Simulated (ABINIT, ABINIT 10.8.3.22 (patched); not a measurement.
# RbCl (Pm-3m): making up for missing bands

Aim: few bands, with and without a completion of the sum over empty states, for RbCl (Pm-3m).

Main program and level: ABINIT 10.8.3.22 (patched build); LDA and many-body steps on it, plane waves.

**1. The starting structure**

It takes space group Pm-3m (No. 221, cubic). Conventional cell: a = 3.936 Å, b = 3.936 Å, c = 3.936 Å, α = 90.00°, β = 90.00°, γ = 90.00°. Rb has 8 Cl at 3.41 Å nearest. Nearest to Cl lie 8 Rb at 3.41 Å. Farther neighbours and most contacts between anions are not listed.

Structure file:

```cif
data_structure
_symmetry_space_group_name_H-M 'Pm-3m'
_symmetry_Int_Tables_number 221
_cell_length_a 3.9360
_cell_length_b 3.9360
_cell_length_c 3.9360
_cell_angle_alpha 90.000
_cell_angle_beta 90.000
_cell_angle_gamma 90.000
_cell_volume 60.98
loop_
_atom_site_label
_atom_site_type_symbol
_atom_site_symmetry_multiplicity
_atom_site_Wyckoff_symbol
_atom_site_fract_x
_atom_site_fract_y
_atom_site_fract_z
_atom_site_occupancy
Rb1 Rb 1 a 0.00000 0.00000 0.00000 1
Cl1 Cl 1 b 0.50000 0.50000 0.50000 1
```

The cell and positions are those that the Materials Project relaxed with its own functionals (PBE, PBE+U or r2SCAN), kept fixed. This is not the form that RbCl usually takes at ambient conditions.

**2. Empty states on the mesh, 2×2×2 mesh, 58 bands**

This step: ABINIT 10.8.3.22 (patched build); DFT, LDA, plane waves, norm-conserving pseudopotentials.

The sums over transitions need many empty states on a uniform mesh; this step solves for them.

File run.abi:

```
acell 3*1.0 Angstrom
rprim 
  3.935970510000 0.000000000000 0.000000000000
  0.000000000000 3.935970510000 0.000000000000
  0.000000000000 0.000000000000 3.935970510000
ntypat 2
znucl 37 17
natom 2
typat 1 2
xred 
  0.000000000000 0.000000000000 0.000000000000
  0.500000000000 0.500000000000 0.500000000000
pp_dirpath "pseudos"
pseudos "Rb.upf, Cl.upf"
ecut 24
ngkpt 2 2 2
nshiftk 1
shiftk 0 0 0
kptopt 1
chksymbreak 0
iscf -2
irdden 1
istwfk *1
nband 58
nbdbuf 4
tolwfr 1e-09
nstep 60
prtvol 0
indata_prefix "in"
outdata_prefix "out"
tmpdata_prefix "tmp"
```

Launch:

```bash
abinit run.abi > log
```

Numbers of over 12 decimals in the logs are rounded to 6 here.

What it wrote:

```text
.Version 10.8.3.22 of ABINIT. v10.8.2 released Aug 2026.

 Symmetries : space group Pm -3 m (#221); Bravais cP (primitive cubic)
[... echo of the input left out ...]
== DATASET  1 ==================================================================
-   mpi_nproc: 1, omp_nthreads: -1 (-1 if OMP is not activated)

--- !DatasetInfo
iteration_state: {dtset: 1, }
dimensions: {natom: 2, nkpt: 4, mband: 58, nsppol: 1, nspinor: 1, nspden: 1, mpw: 2360, }
cutoff_energies: {ecut:  24.0, pawecutdg:  -1.0, }
[...]
1.26632    1.32931    1.32931    1.32931    1.45226    1.45226    1.45226    1.48579
   1.48579    1.48579    1.49847    1.58265    1.58265    1.58265    1.63749    1.63749
   1.63755    1.66549
 prteigrs : prtvol=0 or 1, do not print more k-points.

== END DATASET(S) ==============================================================
================================================================================

 -outvars: echo values of variables after computation  --------
            nband          58
             nkpt           4
          spgroup         221
 [... the other variables as echoed above ...]

 Calculation completed.
```

Elapsed: 12 s, on 1 MPI rank of Arm Neoverse V1, shared host; peak memory 0.06 GiB.

This step gave:

```yaml
gap: 4.523 eV
k_of_the_valence_top: 0.5, 0.5, 0
k_of_the_conduction_bottom: 0, 0, 0
least_direct_gap: 4.620 eV
k_points_computed: 4
lowest_point_of_the_top_converged_band_above_the_valence_top: 42.19 eV
```

On this mesh the gap is 4.523 eV.

The density comes from a self-consistent run that is not shown.

**3. Screening, 2×2×2 mesh, 54 bands, screening to 122.5 eV**

The RPA dielectric matrix is built and inverted for each q.

This step: RPA screening on LDA, plane waves, norm-conserving pseudopotentials.

run.abi, as its differences from that of step 2:

```diff
@@ -20,10 +20,11 @@
 chksymbreak 0
-iscf -2
-irdden 1
 istwfk *1
-nband 58
-nbdbuf 4
-tolwfr 1e-09
-nstep 60
-prtvol 0
+occopt 1
+irdwfk 1
+optdriver 3
+nband 54
+ecuteps 4.5
+inclvkb 2
+awtr 1
+symchi 1
 indata_prefix "in"
```

Launch:

```bash
abinit run.abi > log
```

What it wrote:

```text
.Version 10.8.3.22 of ABINIT. v10.8.2 released Aug 2026.

 Symmetries : space group Pm -3 m (#221); Bravais cP (primitive cubic)
[... echo of the input left out ...]
== DATASET  1 ==================================================================
-   mpi_nproc: 1, omp_nthreads: -1 (-1 if OMP is not activated)

--- !DatasetInfo
iteration_state: {dtset: 1, }
dimensions: {natom: 2, nkpt: 4, mband: 54, nsppol: 1, nspinor: 1, nspden: 1, mpw: 2360, }
cutoff_energies: {ecut:  24.0, pawecutdg:  -1.0, }
electrons: {nelect:   1.60000000E+01, charge:   0.00000000E+00, occopt:   1.00000000E+00, tsmear:   1.00000000E-02, }

 SCREENING: Calculation of the susceptibility and dielectric matrices

 Based on a program developped by R.W. Godby, V. Olevano, G. Onida, and L. Reining.
 Incorporated in ABINIT by V. Olevano, G.-M. Rignanese, and M. Torrent.
.Using double precision arithmetic ; gwpc =  8

[... cell and pseudopotentials left out ...]
--------------------------------------------------------------------------------

 ==== K-mesh for the wavefunctions ====
 Number of points in the irreducible wedge :     4
[... list of points left out ...]
 Together with 48 symmetry operations and time-reversal symmetry
 yields     8 points in the full Brillouin Zone.

 ==== Q-mesh for the screening function ====
 Number of points in the irreducible wedge :     4
[... list of points left out ...]
 Together with 48 symmetry operations and time-reversal symmetry
 yields     8 points in the full Brillouin Zone.

 setmesh: FFT mesh size selected  =    24x   24x   24
          total number of points  =        13824

 vcoul_init : cutoff-mode = AUXILIARY_FUNCTION
 q-points for optical limit:   1
     1)      0.000010    0.000020    0.000030

- screening: taking advantage of time-reversal symmetry
- Maximum band index for partially occupied states nbvw = 8
- Remaining bands to be divided among processors   nbcw = 46
- Number of bands treated by each node ~46

 Number of electrons calculated from density =   16.0000; Expected =   16.0000
 average of density, n =  0.038884
 r_s =    1.8311
 omega_plasma =   19.0213 [eV]

 calculating chi0 at frequencies [eV] :
  1    0.000000E+00    0.000000E+00
  2    0.000000E+00    1.902127E+01

--------------------------------------------------------------------------------
  q-point number  1        q = ( 0.000000, 0.000000, 0.000000) [r.l.u.]
--------------------------------------------------------------------------------
[... chi0 elements left out ...]
 For q-point:  0.000010 0.000020 0.000030
  dielectric constant =   3.0912
  dielectric constant without local fields =   3.5818

  Average fulfillment of the sum rule on Im[epsilon] for q-point    1 :     63.49  [%]
[... wings left out ...]
  q-point number  2        q = ( 0.500000, 0.000000, 0.000000) [r.l.u.]
--------------------------------------------------------------------------------
[... chi0 elements left out ...]
  Average fulfillment of the sum rule on Im[epsilon] for q-point    2 :     73.98  [%]

 [... 2 further q-points ...]
```

The job ended after 4.7 s (1 MPI rank; peak memory 0.11 GiB).

This step gave:

```
ε∞ with local fields, on this mesh, along the program's q direction : 3.091
the same without local fields                                       : 3.582
plasma frequency                                                    : 19.02 eV
plane waves in the screening matrix                                 : 179
```

Local fields lower ε∞ by 14 %. On a Γ-centred mesh this coarse the value itself is usually too large, while a short band sum pulls it down.

**4. 54 bands**

The self-energy is evaluated for the states that the input lists, and the levels follow from it, in one-shot runs by the linearised quasiparticle equation.

This step: G0W0 on LDA, plane waves, norm-conserving pseudopotentials.

run.abi, as its differences from that of step 3:

```diff
@@ -23,8 +23,17 @@
 irdwfk 1
-optdriver 3
+optdriver 4
 nband 54
+gwcalctyp 0
+ecutsigx 24
+symsigma 1
+nkptgw 2
+kptgw 
+  0.5000000000 0.5000000000 0.0000000000
+  0.0000000000 0.0000000000 0.0000000000
+bdgw 
+  6 10
+  6 11
 ecuteps 4.5
-inclvkb 2
-awtr 1
-symchi 1
+irdscr 1
+ppmodel 1
 indata_prefix "in"
```

Launch:

```bash
abinit run.abi > log
```

What it wrote:

```text
.Version 10.8.3.22 of ABINIT. v10.8.2 released Aug 2026.

 Symmetries : space group Pm -3 m (#221); Bravais cP (primitive cubic)
[... echo of the input left out ...]
== DATASET  1 ==================================================================
-   mpi_nproc: 1, omp_nthreads: -1 (-1 if OMP is not activated)

--- !DatasetInfo
iteration_state: {dtset: 1, }
dimensions: {natom: 2, nkpt: 4, mband: 54, nsppol: 1, nspinor: 1, nspden: 1, mpw: 2360, }
cutoff_energies: {ecut:  24.0, pawecutdg:  -1.0, }
electrons: {nelect:   1.60000000E+01, charge:   0.00000000E+00, occopt:   1.00000000E+00, tsmear:   1.00000000E-02, }

 SIGMA: Calculation of the GW corrections

 Based on a program developped by R.W. Godby, V. Olevano, G. Onida, and L. Reining.
 Incorporated in ABINIT by V. Olevano, G.-M. Rignanese, and M. Torrent.
.Using double precision arithmetic ; gwpc =  8

[... cell and pseudopotentials left out ...]
--------------------------------------------------------------------------------

 ==== K-mesh for the wavefunctions ====
 Number of points in the irreducible wedge :     4
[... list of points left out ...]
 Together with 48 symmetry operations and time-reversal symmetry
 yields     8 points in the full Brillouin Zone.

 ==== Q-mesh for screening function ====
 Number of points in the irreducible wedge :     4
[... list of points left out ...]
 Together with 48 symmetry operations and time-reversal symmetry
 yields     8 points in the full Brillouin Zone.

 vcoul_init : cutoff-mode = AUXILIARY_FUNCTION
 q-points for optical limit:   1
     1)      0.000010    0.000020    0.000030
 setmesh: FFT mesh size selected  =    36x   36x   36
          total number of points  =        46656

 Number of electrons calculated from density =   16.0000; Expected =   16.0000
 average of density, n =  0.038884
 r_s =    1.8311
 omega_plasma =   19.0213 [eV]

 === KS Band Gaps ===
  >>>> For spin  1
   Minimum direct gap =   4.6201 [eV], located at k-point      :   0.0000  0.0000  0.0000
   Fundamental gap    =   4.5235 [eV], Top of valence bands at :   0.5000  0.5000  0.0000
                                       Bottom of conduction at :   0.0000  0.0000  0.0000
 SIGMA fundamental parameters:
 PLASMON POLE MODEL  1
 number of plane-waves for SigmaX                 2325
 number of plane-waves for SigmaC and W            179
 number of plane-waves for wavefunctions          2325
 number of bands                                    54
 number of independent spin polarizations            1
 number of spinorial components                      1
 number of k-points in IBZ                           4
 number of q-points in IBZ                           4
 number of symmetry operations                      48
 number of k-points in BZ                            8
 number of q-points in BZ                            8
 number of frequencies for dSigma/dE                 9
 frequency step for dSigma/dE [eV]                0.25
 number of omega for Sigma on real axis              0
 max omega for Sigma on real axis  [eV]           0.00
 zcut for avoiding poles [eV]                     0.10

 EPSILON^-1 parameters (SCR file):
 dimension of the eps^-1 matrix on file            179
 dimension of the eps^-1 matrix used               179
 number of plane-waves for wavefunctions          2325
 number of bands                                    54
 number of q-points in IBZ                           4
 number of frequencies                               2
 number of real frequencies                          1
 number of imag frequencies                          1

 matrix elements of self-energy operator (all in [eV])

 Perturbative Calculation

--- !SelfEnergy_ee
iteration_state: {dtset: 1, }
kpoint     : [   0.500,    0.500,    0.000, ]
spin       : 1
KS_gap     :    5.838
QP_gap     :    8.727
Delta_QP_KS:    2.889
data: !SigmaeeData |
     Band     E0 <VxcDFT>   SigX SigC(E0)      Z dSigC/dE  Sig(E)    E-E0       E
        6  -1.325 -13.412 -17.767   2.633   0.801  -0.248 -14.792  -1.380  -2.705
        7  -1.325 -13.412 -17.767   2.633   0.801  -0.248 -14.792  -1.380  -2.705
        8  -0.461 -14.135 -18.527   2.700   0.801  -0.249 -15.490  -1.355  -1.816
        9   5.377  -8.187  -3.322  -3.075   0.858  -0.166  -6.652   1.534   6.911
       10   6.177  -8.822  -3.834  -3.058   0.856  -0.168  -7.170   1.652   7.830

--- !SelfEnergy_ee
iteration_state: {dtset: 1, }
kpoint     : [   0.000,    0.000,    0.000, ]
spin       : 1
KS_gap     :    4.620
QP_gap     :    7.368
Delta_QP_KS:    2.748
data: !SigmaeeData |
     Band     E0 <VxcDFT>   SigX SigC(E0)      Z dSigC/dE  Sig(E)    E-E0       E
        6  -0.557 -14.071 -18.435   2.678   0.801  -0.248 -15.422  -1.350  -1.908
        7  -0.557 -14.071 -18.435   2.678   0.801  -0.248 -15.422  -1.350  -1.908
        8  -0.557 -14.071 -18.435   2.678   0.801  -0.248 -15.422  -1.350  -1.908
        9   4.063  -8.425  -3.597  -3.194   0.855  -0.169  -7.028   1.397   5.460
       10   5.467  -8.181  -3.334  -3.003   0.858  -0.165  -6.599   1.582   7.049
       11   5.467  -8.181  -3.334  -3.003   0.858  -0.165  -6.599   1.582   7.049

== END DATASET(S) ==============================================================
================================================================================

 -outvars: echo values of variables after computation  --------
           etotal      0.0000000000E+00
            nband          54
             nkpt           4
          spgroup         221
 [... the other variables as echoed above ...]

 Calculation completed.
```

Wall time 6.9 s (1 MPI rank); peak memory 0.13 GiB.

Numbers from this step:

| Property | Result |
| --- | --- |
| G0W0 gap on the points computed | 7.276 eV |
| starting gap on the mesh | 4.523 eV |
| k of the valence top | 0.5, 0.5, 0 |
| k of the conduction bottom | 0, 0, 0 |
| Z at the valence top | 0.801 |
| Z at the conduction bottom | 0.855 |
| least direct G0W0 gap on the computed points | 7.368 eV |

The gap on the mesh goes from 4.52 eV to 7.28 eV, a correction of +2.75 eV.

**5. Screening, 2×2×2 mesh, 16 bands, screening to 122.5 eV**

This step: RPA screening on LDA, plane waves, norm-conserving pseudopotentials.

run.abi, as its differences from that of step 4:

```diff
@@ -23,17 +23,8 @@
 irdwfk 1
-optdriver 4
-nband 54
-gwcalctyp 0
-ecutsigx 24
-symsigma 1
-nkptgw 2
-kptgw 
-  0.5000000000 0.5000000000 0.0000000000
-  0.0000000000 0.0000000000 0.0000000000
-bdgw 
-  6 10
-  6 11
+optdriver 3
+nband 16
 ecuteps 4.5
-irdscr 1
-ppmodel 1
+inclvkb 2
+awtr 1
+symchi 1
 indata_prefix "in"
```

Launch:

```bash
abinit run.abi > log
```

What it wrote:

```text
.Version 10.8.3.22 of ABINIT. v10.8.2 released Aug 2026.

 Symmetries : space group Pm -3 m (#221); Bravais cP (primitive cubic)
[... echo of the input left out ...]
== DATASET  1 ==================================================================
-   mpi_nproc: 1, omp_nthreads: -1 (-1 if OMP is not activated)

--- !DatasetInfo
iteration_state: {dtset: 1, }
dimensions: {natom: 2, nkpt: 4, mband: 16, nsppol: 1, nspinor: 1, nspden: 1, mpw: 2360, }
cutoff_energies: {ecut:  24.0, pawecutdg:  -1.0, }
electrons: {nelect:   1.60000000E+01, charge:   0.00000000E+00, occopt:   1.00000000E+00, tsmear:   1.00000000E-02, }

 SCREENING: Calculation of the susceptibility and dielectric matrices

 Based on a program developped by R.W. Godby, V. Olevano, G. Onida, and L. Reining.
 Incorporated in ABINIT by V. Olevano, G.-M. Rignanese, and M. Torrent.
.Using double precision arithmetic ; gwpc =  8

[... cell and pseudopotentials left out ...]
--------------------------------------------------------------------------------

 ==== K-mesh for the wavefunctions ====
 Number of points in the irreducible wedge :     4
[... list of points left out ...]
 Together with 48 symmetry operations and time-reversal symmetry
 yields     8 points in the full Brillouin Zone.

 ==== Q-mesh for the screening function ====
 Number of points in the irreducible wedge :     4
[... list of points left out ...]
 Together with 48 symmetry operations and time-reversal symmetry
 yields     8 points in the full Brillouin Zone.

 setmesh: FFT mesh size selected  =    24x   24x   24
          total number of points  =        13824

 vcoul_init : cutoff-mode = AUXILIARY_FUNCTION
 q-points for optical limit:   1
     1)      0.000010    0.000020    0.000030

- screening: taking advantage of time-reversal symmetry
- Maximum band index for partially occupied states nbvw = 8
- Remaining bands to be divided among processors   nbcw = 8
- Number of bands treated by each node ~8

 Number of electrons calculated from density =   16.0000; Expected =   16.0000
 average of density, n =  0.038884
 r_s =    1.8311
 omega_plasma =   19.0213 [eV]

 calculating chi0 at frequencies [eV] :
  1    0.000000E+00    0.000000E+00
  2    0.000000E+00    1.902127E+01

--------------------------------------------------------------------------------
  q-point number  1        q = ( 0.000000, 0.000000, 0.000000) [r.l.u.]
--------------------------------------------------------------------------------
[... chi0 elements left out ...]
 For q-point:  0.000010 0.000020 0.000030
  dielectric constant =   3.0308
  dielectric constant without local fields =   3.3563

  Average fulfillment of the sum rule on Im[epsilon] for q-point    1 :     19.10  [%]
[... wings left out ...]
  q-point number  2        q = ( 0.500000, 0.000000, 0.000000) [r.l.u.]
--------------------------------------------------------------------------------
[... chi0 elements left out ...]
  Average fulfillment of the sum rule on Im[epsilon] for q-point    2 :     36.59  [%]

 [... 2 further q-points ...]
```

Wall time 2.5 s (1 MPI rank); peak memory 0.09 GiB.

Numbers from this step:

| Quantity | Value |
| --- | --- |
| ε∞ with local fields, on this mesh, along the program's q direction | 3.031 |
| the same without local fields | 3.356 |
| plasma frequency | 19.02 eV |
| plane waves in the screening matrix | 179 |

[end of part 1 of 2]

[Paths, hosts, dates, memory and timing lines, banners, echoed tables and standing remarks are left out of the program output.]

[Logs are printed without paths, hosts, clocks, repeated set-up lines and the standing remarks that a program may print on its own settings, such as how far it seeks lower states.]

[Runs of the session that timed out or met a known fault of the program may be left out.]

[Hosts, paths, dates, database ids (printed as entryN), source tags and the programs' standing remarks are cut or masked in the printed files.]

[G0W0 gaps are taken among the corrected bands and points alone; a level outside them can change the order at an edge.]

[Where the unnamed code stands beside ABINIT at settings called matched, ABINIT's density can come from a denser mesh and the files from another edition; pairs whose starting gaps differed by over 0.03 eV were left out, so agreement reads better than it is.]
